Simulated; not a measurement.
# Charge state −1 of Li_Na in Na2WO4 (Fd-3m)

Aim: the structure, spin and electronic states of Li_Na in Na2WO4 (Fd-3m) with charge −1. The model is a cell of 56 host atoms with 1 Na taken out and 1 Li put in.

Program: an electronic-structure code. Level of theory: plane-wave PAW DFT, PBEsol; relaxation and single points of a defect supercell at fixed charge in a uniform background. Results are calculated unless marked as measured.

## Step 1: The starting structure

The cell holds 56 atoms: 15 Na, 1 Li, 8 W and 32 O. Its edges and angles: a = 9.109 Å, b = 9.109 Å, c = 9.109 Å, α = 90.0°, β = 90.0°, γ = 90.0°. It derives from Na2WO4 (space group Fd-3m). Nearest the centre at fractional (0.875, 0.375, 0.625): Li11 at 0.00 Å, O47 at 2.39 Å, O39 at 2.39 Å, O28 at 2.39 Å, O43 at 2.39 Å, O55 at 2.39 Å, O29 at 2.39 Å, Na3 at 3.22 Å. The cell carries charge −1.

Known beforehand: the electronic dielectric constant, 2.87, and the static one, 6.09, from a response run on this crystal (DFPT, PBEsol) at that run's own cell.

The cell's shortest repeat is 9.1 Å.

Spin is on, and the cell's moment is fixed at 1 μB.

## Step 2: Relaxing the atoms, PBEsol

Each atom starts 0.05 Å or so off its site in a random direction: a symmetric start keeps its symmetry, and would miss off-centre moves and Jahn–Teller distortions. Forces are taken at the zone centre alone. The cell holds 1 electron more than the neutral one, with a uniform background that keeps it neutral on the whole. The electron count is odd, so at least one spin is unpaired; this run locks the moment at 1 μB.

qm1_M1.relax_smeared/input.yaml

```yaml
crystal:
  lattice:
    - [9.1091061, 0.0, 0.0]
    - [0.0, 9.1091061, 0.0]
    - [0.0, 0.0, 9.1091061]
  atoms:
    - { symbol: Na, position: [0.125, 0.375, 0.375] }
    - { symbol: Na, position: [0.125, 0.875, 0.875] }
    - { symbol: Na, position: [0.625, 0.375, 0.875] }
    - { symbol: Na, position: [0.625, 0.875, 0.375] }
    - { symbol: Na, position: [0.375, 0.125, 0.375] }
    - { symbol: Na, position: [0.375, 0.625, 0.875] }
    - { symbol: Na, position: [0.875, 0.125, 0.875] }
    - { symbol: Na, position: [0.875, 0.625, 0.375] }
    - { symbol: Na, position: [0.375, 0.375, 0.125] }
    - { symbol: Na, position: [0.375, 0.875, 0.625] }
    - { symbol: Na, position: [0.875, 0.375, 0.625] }
    - { symbol: Na, position: [0.875, 0.875, 0.125] }
    - { symbol: Na, position: [0.125, 0.125, 0.125] }
    - { symbol: Na, position: [0.125, 0.625, 0.625] }
    - { symbol: Na, position: [0.625, 0.125, 0.625] }
    - { symbol: Na, position: [0.625, 0.625, 0.125] }
    - { symbol: W, position: [0.25, 0.25, 0.75] }
    - { symbol: W, position: [0.25, 0.75, 0.25] }
    - { symbol: W, position: [0.75, 0.25, 0.25] }
    - { symbol: W, position: [0.75, 0.75, 0.75] }
    - { symbol: W, position: [0.0, 0.0, 0.5] }
    - { symbol: W, position: [0.0, 0.5, 0.0] }
    - { symbol: W, position: [0.5, 0.0, 0.0] }
    - { symbol: W, position: [0.5, 0.5, 0.5] }
    - { symbol: O, position: [0.36328797, 0.13671203, 0.63671203] }
    - { symbol: O, position: [0.36328797, 0.63671203, 0.13671203] }
    - { symbol: O, position: [0.86328797, 0.13671203, 0.13671203] }
    - { symbol: O, position: [0.86328797, 0.63671203, 0.63671203] }
    - { symbol: O, position: [0.13671203, 0.36328797, 0.63671203] }
    - { symbol: O, position: [0.13671203, 0.86328797, 0.13671203] }
    - { symbol: O, position: [0.63671203, 0.36328797, 0.13671203] }
    - { symbol: O, position: [0.63671203, 0.86328797, 0.63671203] }
    - { symbol: O, position: [0.13671203, 0.13671203, 0.86328797] }
    - { symbol: O, position: [0.13671203, 0.63671203, 0.36328797] }
    - { symbol: O, position: [0.63671203, 0.13671203, 0.36328797] }
    - { symbol: O, position: [0.63671203, 0.63671203, 0.86328797] }
    - { symbol: O, position: [0.36328797, 0.36328797, 0.86328797] }
    - { symbol: O, position: [0.36328797, 0.86328797, 0.36328797] }
    - { symbol: O, position: [0.86328797, 0.36328797, 0.36328797] }
    - { symbol: O, position: [0.86328797, 0.86328797, 0.86328797] }
    - { symbol: O, position: [0.38671203, 0.11328797, 0.11328797] }
    - { symbol: O, position: [0.38671203, 0.61328797, 0.61328797] }
    - { symbol: O, position: [0.88671203, 0.11328797, 0.61328797] }
    - { symbol: O, position: [0.88671203, 0.61328797, 0.11328797] }
    - { symbol: O, position: [0.11328797, 0.38671203, 0.11328797] }
    - { symbol: O, position: [0.11328797, 0.88671203, 0.61328797] }
    - { symbol: O, position: [0.61328797, 0.38671203, 0.61328797] }
    - { symbol: O, position: [0.61328797, 0.88671203, 0.11328797] }
    - { symbol: O, position: [0.11328797, 0.11328797, 0.38671203] }
    - { symbol: O, position: [0.11328797, 0.61328797, 0.88671203] }
    - { symbol: O, position: [0.61328797, 0.11328797, 0.88671203] }
    - { symbol: O, position: [0.61328797, 0.61328797, 0.38671203] }
    - { symbol: O, position: [0.38671203, 0.38671203, 0.38671203] }
    - { symbol: O, position: [0.38671203, 0.88671203, 0.88671203] }
    - { symbol: O, position: [0.88671203, 0.38671203, 0.88671203] }
    - { symbol: O, position: [0.88671203, 0.88671203, 0.38671203] }
  supercell: [1, 1, 1]
  defects: [{ substitution: { at: 10, symbol: Li } }]
total_charge: -1
basis:
  ecutwfc: 420
  xc_grid: 2
hamiltonian:
  xc: pbesol
kpoints:
  mp_grid: { grid: [1, 1, 1] }
magnetization:
  spin_polarized: true
  initial_magnetization: 1
  spin_locking: { lock_magnetization: hard }
scf:
  occupations: { method: fermi_dirac, width: 0.01 }
  max_iter: 80
output:
  forces: true
  charged_corrections: { epsilon: 2.87, static_epsilon: 6.09 }
relax:
  f_tol: 0.01
  max_steps: 80
  random_displacement: { amplitude: 0.05, seed: 4223 }
checkpoint:
  write: "../qm1_M1.relax_smeared.run"
  compress: false
  write_wavefunctions: true
  write_every: 100000
```

Launch:

```
> dft run input.yaml --threads 4 --pin off --max-ram 7536MiB --backend cpu --events-out ev --progress --plain --runs-dir out
```

Numbers of over 12 decimals in the logs are rounded to 6 here.

What it wrote:

```text
[... repeated set-up lines and file paths are left out, and long positions are rounded to six places ...]
Engine: dft, aarch64-unknown-linux-gnu
Pseudopotentials: kind: paw
Pseudopotential: Na, paw, valence charge 9, recommended cutoff 420 eV (normal), Na.paw
Pseudopotential: Li, paw, valence charge 3, recommended cutoff 420 eV (normal), Li.paw
Pseudopotential: W, paw, valence charge 14, recommended cutoff 420 eV (normal), W.paw
Pseudopotential: O, paw, valence charge 6, recommended cutoff 420 eV (normal), O.paw
Functional definition: PBEsol
  exchange = pbesol_x
  correlation = pbesol_c
Crystal: 56 atoms, lattice volume = 755.835 Å³
Basis set: ecut = 420 eV, 14771 PW (Γ), exchange–correlation on 128×128×128 points (8 copies of the dense FFT grid, shifted against one another)
Bands: 278, of which v1, the nominal top of the filled ones, is band 222 counted from 1 (221 counted from 0)
Symmetry: 1 space group operations
k-points: 1
Non-local potential: Na, projectors of the file, l = 0: 3, l = 1: 2, l = 2: 1
Non-local potential: Li, projectors of the file, l = 0: 3, l = 1: 2, l = 2: 1
Non-local potential: W, projectors of the file, l = 0: 3, l = 1: 2, l = 2: 2, l = 3: 1
Non-local potential: O, projectors of the file, l = 0: 2, l = 1: 2, l = 2: 1
PAW form: soft (Blöchl's): semilocal exchange-correlation on the pseudo side does not see the compensation charge
PAW frozen core: Na, regenerated for the run's functional, and the local potential with it (the file was generated under x = pbe(κ = 0.804, μ = 0.219515), c = pbe(β = 0.066725))
PAW frozen core: W, regenerated for the run's functional, and the local potential with it (the file was generated under x = pbe(κ = 0.804, μ = 0.219515), c = pbe(β = 0.066725))
PAW frozen core: O, regenerated for the run's functional, and the local potential with it (the file was generated under x = pbe(κ = 0.804, μ = 0.219515), c = pbe(β = 0.066725))
PAW one-centre angular grid: Na, 110 points (default); XC on 64 Gauss nodes
PAW one-centre angular grid: Li, 110 points (default); XC on 64 Gauss nodes
PAW one-centre angular grid: W, 590 points (default); XC on 64 Gauss nodes
PAW one-centre angular grid: O, 110 points (default); XC on 64 Gauss nodes
Initial density: superposition of atomic densities (chi_scale 0.1, normalization cell, long waves kept (reshape's long-wave potential 0.30 eV rms))
Starting moments: Σ|m| = 1 μB on 56 of 56 sites
Initial wavefunctions: pseudopotential atomic-orbital guess
Functional: x = pbesol(κ = 0.804, μ = 0.123457), c = pbesol(β = 0.046)
SCF iter   1: F=—  HF=-122330.573113 eV  |F-HF|=—  |Δ(HF+E_count)|=         —  Δρ=4.32e-2 (↑4.32e-2 ↓4.32e-2)  dr2=9.74e1  dr2_m=6.07e-3  M=1.000 μB ∫|m|=1.002 μB  β_m=0.30  ethr=3.10e-3  ⟨swp⟩=6.0  Hψ=1950  notcnv=0
preconditioner: auto → Resta (q_TF=auto, 2.496 Å⁻¹)  ε∞=4.3  [insulator: Δε(μ)=1.340 eV  Ē_g=11.966 eV  σ=0.010 eV  W_gap=1.00  n_scr=202 (ndim 8)  ℏωp=21.7 eV  f_vac=0.000  D(μ)=0.00/eV (n_scr^D=0)  ε∞_Penn≈4.3]
spin=Collinear: Resta preconditioning applied to the charge; magnetization (m = ρ↑ − ρ↓) channel mixes plain (no charge-response kernel on spin).
SCF iter   2: F=—  HF=-122344.983314 eV  |F-HF|=—  |Δ(HF+E_count)|=    1.44e1  Δρ=2.87e-2 (↑2.86e-2 ↓2.87e-2)  dr2=4.53e1  dr2_m=3.05e-3  M=1.000 μB ∫|m|=1.009 μB  β_m=0.59  ethr=3.10e-3  ⟨swp⟩=3.0  Hψ=1013  notcnv=0  defer=100
SCF iter   3: F=—  HF=-122370.384844 eV  |F-HF|=—  |Δ(HF+E_count)|=    2.54e1  Δρ=7.85e-3 (↑7.61e-3 ↓7.85e-3)  dr2=3.09e0  dr2_m=1.04e-3  M=1.000 μB ∫|m|=1.031 μB  β_m=0.72  ethr=3.10e-3  ⟨swp⟩=4.0  Hψ=1023  notcnv=0  defer=100
SCF iter   4: F=—  HF=-122369.710163 eV  |F-HF|=—  |Δ(HF+E_count)|=   6.75e-1  Δρ=2.59e-3 (↑2.59e-3 ↓2.56e-3)  dr2=2.88e-1  dr2_m=3.94e-4  M=1.000 μB ∫|m|=1.061 μB  β_m=0.79  ethr=6.98e-4  ⟨swp⟩=3.5  Hψ=830  notcnv=0  defer=99
SCF iter   5: F=—  HF=-122369.891136 eV  |F-HF|=—  |Δ(HF+E_count)|=         —  Δρ=1.18e-3 (↑1.18e-3 ↓1.18e-3)  dr2=4.54e-2  dr2_m=4.57e-5  M=1.000 μB ∫|m|=1.075 μB  β_m=0.79  ethr=6.51e-5  ⟨swp⟩=7.0  Hψ=912  notcnv=0  defer=100
SCF iter   6: F=—  HF=-122369.888401 eV  |F-HF|=—  |Δ(HF+E_count)|=   2.73e-3  Δρ=4.88e-4 (↑4.59e-4 ↓4.88e-4)  dr2=6.15e-3  dr2_m=1.46e-5  M=1.000 μB ∫|m|=1.081 μB  β_m=0.89  ethr=1.03e-5  ⟨swp⟩=5.0  Hψ=823  notcnv=0  defer=100
SCF iter   7: F=—  HF=-122369.892330 eV  |F-HF|=—  |Δ(HF+E_count)|=   3.93e-3  Δρ=1.49e-4 (↑1.49e-4 ↓1.48e-4)  dr2=4.70e-4  dr2_m=7.68e-7  M=1.000 μB ∫|m|=1.084 μB  β_m=0.86  ethr=1.39e-6  ⟨swp⟩=3.5  Hψ=829  notcnv=0  defer=99
SCF iter   8: F=—  HF=-122369.892533 eV  |F-HF|=—  |Δ(HF+E_count)|=   2.03e-4  Δρ=4.43e-5 (↑4.43e-5 ↓4.40e-5)  dr2=4.67e-5  dr2_m=1.15e-7  M=1.000 μB ∫|m|=1.085 μB  β_m=0.92  ethr=1.06e-7  ⟨swp⟩=2.0  Hψ=813  notcnv=0  defer=99
SCF iter   9: F=—  HF=-122369.892561 eV  |F-HF|=—  |Δ(HF+E_count)|=   2.85e-5  Δρ=1.50e-5 (↑1.38e-5 ↓1.50e-5)  dr2=6.34e-6  dr2_m=1.38e-8  M=1.000 μB ∫|m|=1.085 μB  β_m=0.88  ethr=1.06e-8  ⟨swp⟩=2.0  Hψ=813  notcnv=0  defer=99
SCF iter  10: F=—  HF=-122369.892564 eV  |F-HF|=—  |Δ(HF+E_count)|=   2.63e-6  Δρ=4.38e-6 (↑4.38e-6 ↓4.29e-6)  dr2=1.16e-6  dr2_m=2.51e-9  M=1.000 μB ∫|m|=1.085 μB  β_m=0.92  ethr=1.43e-9  ⟨swp⟩=2.0  Hψ=813  notcnv=0  defer=99
SCF iter  11: F=-122369.892564 eV  HF=-122369.892564 eV  |F-HF|=3.99e-9  |Δ(HF+E_count)|=   2.54e-7  Δρ=1.48e-6 (↑1.48e-6 ↓1.41e-6)  dr2=9.13e-8  dr2_m=5.96e-11  M=1.000 μB ∫|m|=1.085 μB  ethr=2.62e-10  ⟨swp⟩=1.5  Hψ=1314  notcnv=0
SCF 1 converged in 11 iterations: F = -122369.892564 eV  dr2 = 9.13e-8
  greatest PAW one-centre occupation: 1.000 electrons in one spin orbital (limit 2), on the W atom at site 20 (counted from 0), in its partial waves of l = 0
relax step   1: F+E_penalty+E_count = -122369.89256432 eV  Δ(F+E_penalty+E_count) = +0.000e0 eV  max|allowed force component| = 4.002e0 eV/Å  Δτ_max = 0.0000 Å  (11 SCF iters, dr2 threshold 2.50e-6 eV, accepted)
[... the SCF cycles and remarks between the steps are left out from here to the last step ...]
relax step   2: F+E_penalty+E_count = -122370.96763256 eV  Δ(F+E_penalty+E_count) = -1.075e0 eV  max|allowed force component| = 4.725e-1 eV/Å  Δτ_max = 0.1159 Å  (7 SCF iters, dr2 threshold 1.00e-4 eV, accepted)
relax step   3: F+E_penalty+E_count = -122371.05078756 eV  Δ(F+E_penalty+E_count) = -8.315e-2 eV  max|allowed force component| = 8.223e-2 eV/Å  Δτ_max = 0.0517 Å  (6 SCF iters, dr2 threshold 1.40e-5 eV, accepted)
relax step   4: F+E_penalty+E_count = -122371.06790128 eV  Δ(F+E_penalty+E_count) = -1.711e-2 eV  max|allowed force component| = 1.399e-2 eV/Å  Δτ_max = 0.0327 Å  (7 SCF iters, dr2 threshold 4.23e-7 eV, accepted)
SCF iter   1: F=—  HF=-122371.066608 eV  |F-HF|=—  |Δ(HF+E_count)|=         —  Δρ=2.19e-4 (↑2.10e-4 ↓2.19e-4)  dr2=8.01e-4  dr2_m=2.57e-6  M=1.000 μB ∫|m|=1.071 μB  β_m=0.65  ethr=4.72e-6  ⟨swp⟩=5.0  Hψ=1118  notcnv=0  defer=86
SCF iter   2: F=—  HF=-122371.068325 eV  |F-HF|=—  |Δ(HF+E_count)|=   1.72e-3  Δρ=9.16e-5 (↑8.81e-5 ↓9.16e-5)  dr2=1.60e-4  dr2_m=4.90e-7  M=1.000 μB ∫|m|=1.071 μB  β_m=0.65  ethr=1.81e-7  ⟨swp⟩=2.5  Hψ=1013  notcnv=0  defer=86
SCF iter   3: F=—  HF=-122371.068297 eV  |F-HF|=—  |Δ(HF+E_count)|=   2.78e-5  Δρ=1.77e-5 (↑1.75e-5 ↓1.77e-5)  dr2=9.26e-6  dr2_m=1.74e-8  M=1.000 μB ∫|m|=1.071 μB  β_m=0.65  ethr=3.61e-8  ⟨swp⟩=2.0  Hψ=953  notcnv=0  defer=86
SCF iter   4: F=—  HF=-122371.068298 eV  |F-HF|=—  |Δ(HF+E_count)|=   8.91e-7  Δρ=7.43e-6 (↑7.31e-6 ↓7.43e-6)  dr2=1.54e-6  dr2_m=2.83e-9  M=1.000 μB ∫|m|=1.071 μB  β_m=0.82  ethr=2.09e-9  ⟨swp⟩=2.0  Hψ=953  notcnv=0  defer=86
SCF iter   5: F=—  HF=-122371.068299 eV  |F-HF|=—  |Δ(HF+E_count)|=   9.59e-7  Δρ=1.36e-6 (↑1.36e-6 ↓1.35e-6)  dr2=5.47e-8  dr2_m=5.27e-11  M=1.000 μB ∫|m|=1.071 μB  β_m=0.87  ethr=3.47e-10  ⟨swp⟩=2.0  Hψ=953  notcnv=0  defer=86
SCF iter   6: F=-122371.068299 eV  HF=-122371.068299 eV  |F-HF|=7.00e-8  |Δ(HF+E_count)|=   4.41e-8  Δρ=1.45e-6 (↑1.45e-6 ↓1.43e-6)  dr2=8.06e-8  dr2_m=2.07e-11  M=1.000 μB ∫|m|=1.071 μB  ethr=1.23e-11  ⟨swp⟩=2.0  Hψ=1624  notcnv=0
SCF 5 converged in 6 iterations: F = -122371.068299 eV  dr2 = 8.06e-8
relax step   5: F+E_penalty+E_count = -122371.06829922 eV  Δ(F+E_penalty+E_count) = -3.979e-4 eV  max|allowed force component| = 5.328e-3 eV/Å  Δτ_max = 0.0124 Å  (6 SCF iters, accepted)
NSCF: frozen V_eff on 1 k-points
the band table was solved once a step of the walk had ended and its energy, with any forces and stress, was formed, with the checks that follow a solve (2082 applications of the Hamiltonian). They found nothing against the state; [...]
SCF converged after 6 iterations
Stability checked in part: among states of this total moment the steps that led to this state did not find it unstable. No probe was made; neither looks for a lower state of another moment (fixed_total_moment; see scf.lower_state_search)
Magnetization: 1.0000 μB (222.0000 up, 221.0000 down)
Absolute magnetization: 1.0762 μB (∫|ρ↑−ρ↓|, with the PAW one-centre terms)
Spin contamination: 0.0007 ħ² per cell (⟨S²⟩ above its minimum at these occupations)
Per-site moments (μB) at R_I (Å): [(0.00394258, 0.981400), (0.00312212, 0.982475), (0.00394795, 0.981118), [... 53 left out ...]
Free energy (F): -122371.068299 eV
Harris-Foulkes:  -122371.068299 eV  (|F-HF|=7.00e-8)
Internal energy: -122371.068299 eV  (E = F + TS)
E sigma→0 (E₀):  -122371.068299 eV
Entropy (-TS):   -0.000000 eV (-0.000 meV/atom)
Fermi energy:    9.182634 (↑ 9.289768, ↓ 6.771434) eV
--- Per-component energies (eV) ---
  E_band       = -5742.017603
  E_kinetic    = 11001.556183
  E_local      = -39430.518835  (includes V_loc(G=0)·N_el)
  E_nonlocal   = 3272.855940
  E_hartree    = 13899.786383
  E_xc         = -5029.967394
  E_vxc        = -5643.690111  (∫ρ·V_xc dr)
  E_paw        = -76176.678016  (= ΣΔE_a)
  E_vpaw       = -2741.872393  (= ΣTr[D̂ρ^β])
  E_aug_tail   = 0.078846  (compensation charges beyond the density's cutoff)
  E_ewald      = -29911.905363
  E_core_change = 3.723957  (= ΣΔE_core)
  E_smearing   = -0.000000  (= −TS)
  E_closure    = -0.000000  (closes the sum)
  E_deformation_potential = -14.148288  (in the stress; not in F)
  Σ components = -122371.068299   (vs F -122371.068299, Δ=0.00e0)
--- Forces (eV/Å), atoms counted from 1 ---
  atom   1  Na     0.00067514    -0.00161897    -0.00060130
  atom   2  Na    -0.00090521    -0.00008131    -0.00148682
  atom   3  Na    -0.00099687     0.00198136     0.00022769
  [... 3 atoms left out ...]
  atom   7  Na     0.00106553    -0.00031634    -0.00008956
  [... 3 atoms left out ...]
  atom  11  Li     0.00198617    -0.00200646     0.00206958
  [... 3 atoms left out ...]
  atom  15  Na    -0.00228277     0.00079009    -0.00192927
  [... 12 atoms left out ...]
  atom  28  O     -0.00097159    -0.00127438    -0.00008388
  atom  29  O     -0.00265473     0.00207601    -0.00230989
  [... 9 atoms left out ...]
  atom  39  O     -0.00006605     0.00139960     0.00057645
  [... 3 atoms left out ...]
  atom  43  O     -0.00082402     0.00196624    -0.00017701
  [... 3 atoms left out ...]
  atom  47  O      0.00131914    -0.00038169     0.00172763
  [... 7 atoms left out ...]
  atom  55  O     -0.00169991     0.00010053    -0.00272140
  [... 1 atom left out ...]
  max |Σ_I F_I| component: 7.54e-5 eV/Å
--- Charged-cell corrections in eV (Makov–Payne, q = -1.000 e, ε = 6.090) ---
  F (periodic)     = -122371.068299  (uncorrected; the corrections below are reported, never added to it)
  E_corr1          = +0.368242  (monopole, q²α_M/2εL)
  F Makov-Payne    = -122370.700057  (F + E_corr1; no measured alignment; for a localised charge, not one spread in a band: unchecked)
  no potential alignment in this run, which stands beside a crystal: run the host's input off dft write-host-input, and read the two finished runs by dft place-levels (neither reads a slab, a wire or a sheet, whose cell leaves a vacuum)
--- Band table (eV) ---
  k-point 0 ↑: bands = ["-68.6185", "-68.6184", "-68.6004", "-68.5959", [... 270 left out ...] "14.2380", "14.2383", "14.2541", "14.2573"]
  k-point 0 ↓: bands = ["-68.6164", "-68.6163", "-68.5964", "-68.5919", [... 270 left out ...] "14.3062", "14.3065", "14.3214", "14.3245"]
--- Relaxed structure (5 steps of the walk, 5 accepted, 0 SCFs on fresh bases) ---
  F+E_penalty+E_count = -122371.06829922 eV   max|allowed force component| = 5.328e-3 eV/Å
  atoms:
    - { symbol: Na, position: [0.123373, 0.375074, 0.376248] }
    - { symbol: Na, position: [0.125329, 0.874991, 0.874787] }
    - { symbol: Na, position: [0.627425, 0.375239, 0.872229] }
    [... 3 atoms left out ...]
    - { symbol: Na, position: [0.875054, 0.126327, 0.873332] }
    [... 3 atoms left out ...]
    - { symbol: Li, position: [0.881229, 0.372868, 0.628293] }
    [... 3 atoms left out ...]
    - { symbol: Na, position: [0.627707, 0.127477, 0.624336] }
    [... 12 atoms left out ...]
    - { symbol: O, position: [0.862652, 0.625849, 0.638346] }
    - { symbol: O, position: [0.124960, 0.361975, 0.637885] }
    [... 9 atoms left out ...]
    - { symbol: O, position: [0.862562, 0.361398, 0.373526] }
    [... 3 atoms left out ...]
    - { symbol: O, position: [0.889055, 0.124961, 0.612073] }
    [... 3 atoms left out ...]
    - { symbol: O, position: [0.623525, 0.388251, 0.611473] }
    [... 7 atoms left out ...]
    - { symbol: O, position: [0.888946, 0.387677, 0.874551] }
    [... 1 atom left out ...]
```

Elapsed: 54 s, on 4 threads of Arm Neoverse V1, shared host; peak memory 1.5 GiB.

Step by step:

```
step  energy less that of the first step (eV)  largest force component (eV/Å)
   1                                   0.0000                          4.0021
   2                                  -1.0751                          0.4725
   3                                  -1.1582                          0.0822
   4                                  -1.1753                          0.0140
   5                                  -1.1757                          0.0053
```

The atoms that moved most (Å, from the sites as typed, ahead of the random displacement, the mean shift of all atoms taken out):

```
atom      dx      dy      dz  length
 O29  -0.110  -0.012   0.014   0.112
 O55   0.017   0.009  -0.108   0.110
 O43   0.018   0.106  -0.008   0.108
 O28  -0.009  -0.099   0.018   0.101
 O39  -0.010  -0.017   0.096   0.098
 O47   0.090   0.014  -0.014   0.092
Li11   0.053  -0.019   0.033   0.066
 W17  -0.046   0.014  -0.013   0.050
```

The largest force component ends at 0.0053 eV/Å, within the tolerance of 0.01 eV/Å. The energy fell by 1.18 eV, counted from the randomly displaced start.

Neighbours of Li11 at the end:

```
atom  distance (Å)
 O29         2.224
 O55         2.248
 O43         2.264
 O28         2.312
 O39         2.329
 O47         2.357
 Na7         3.167
Na14         3.176
 Na1         3.184
 Na3         3.207
Na15         3.214
 Na8         3.225
```

(Continued in part 2 of 3.)

[Logs are printed without paths, hosts, clocks, repeated set-up lines and the standing remarks that a program may print on its own settings, such as how far it seeks lower states.]

[Hosts, paths, dates, database ids (printed as entryN), source tags and the programs' standing remarks are cut or masked in the printed files.]

[A defect's name tells the site on which it was built; relaxed atoms can leave that site.]

[For some hosts the program warned that the k-mesh of the response run may be too coarse for force constants and the static dielectric constant; such warnings are not shown here.]
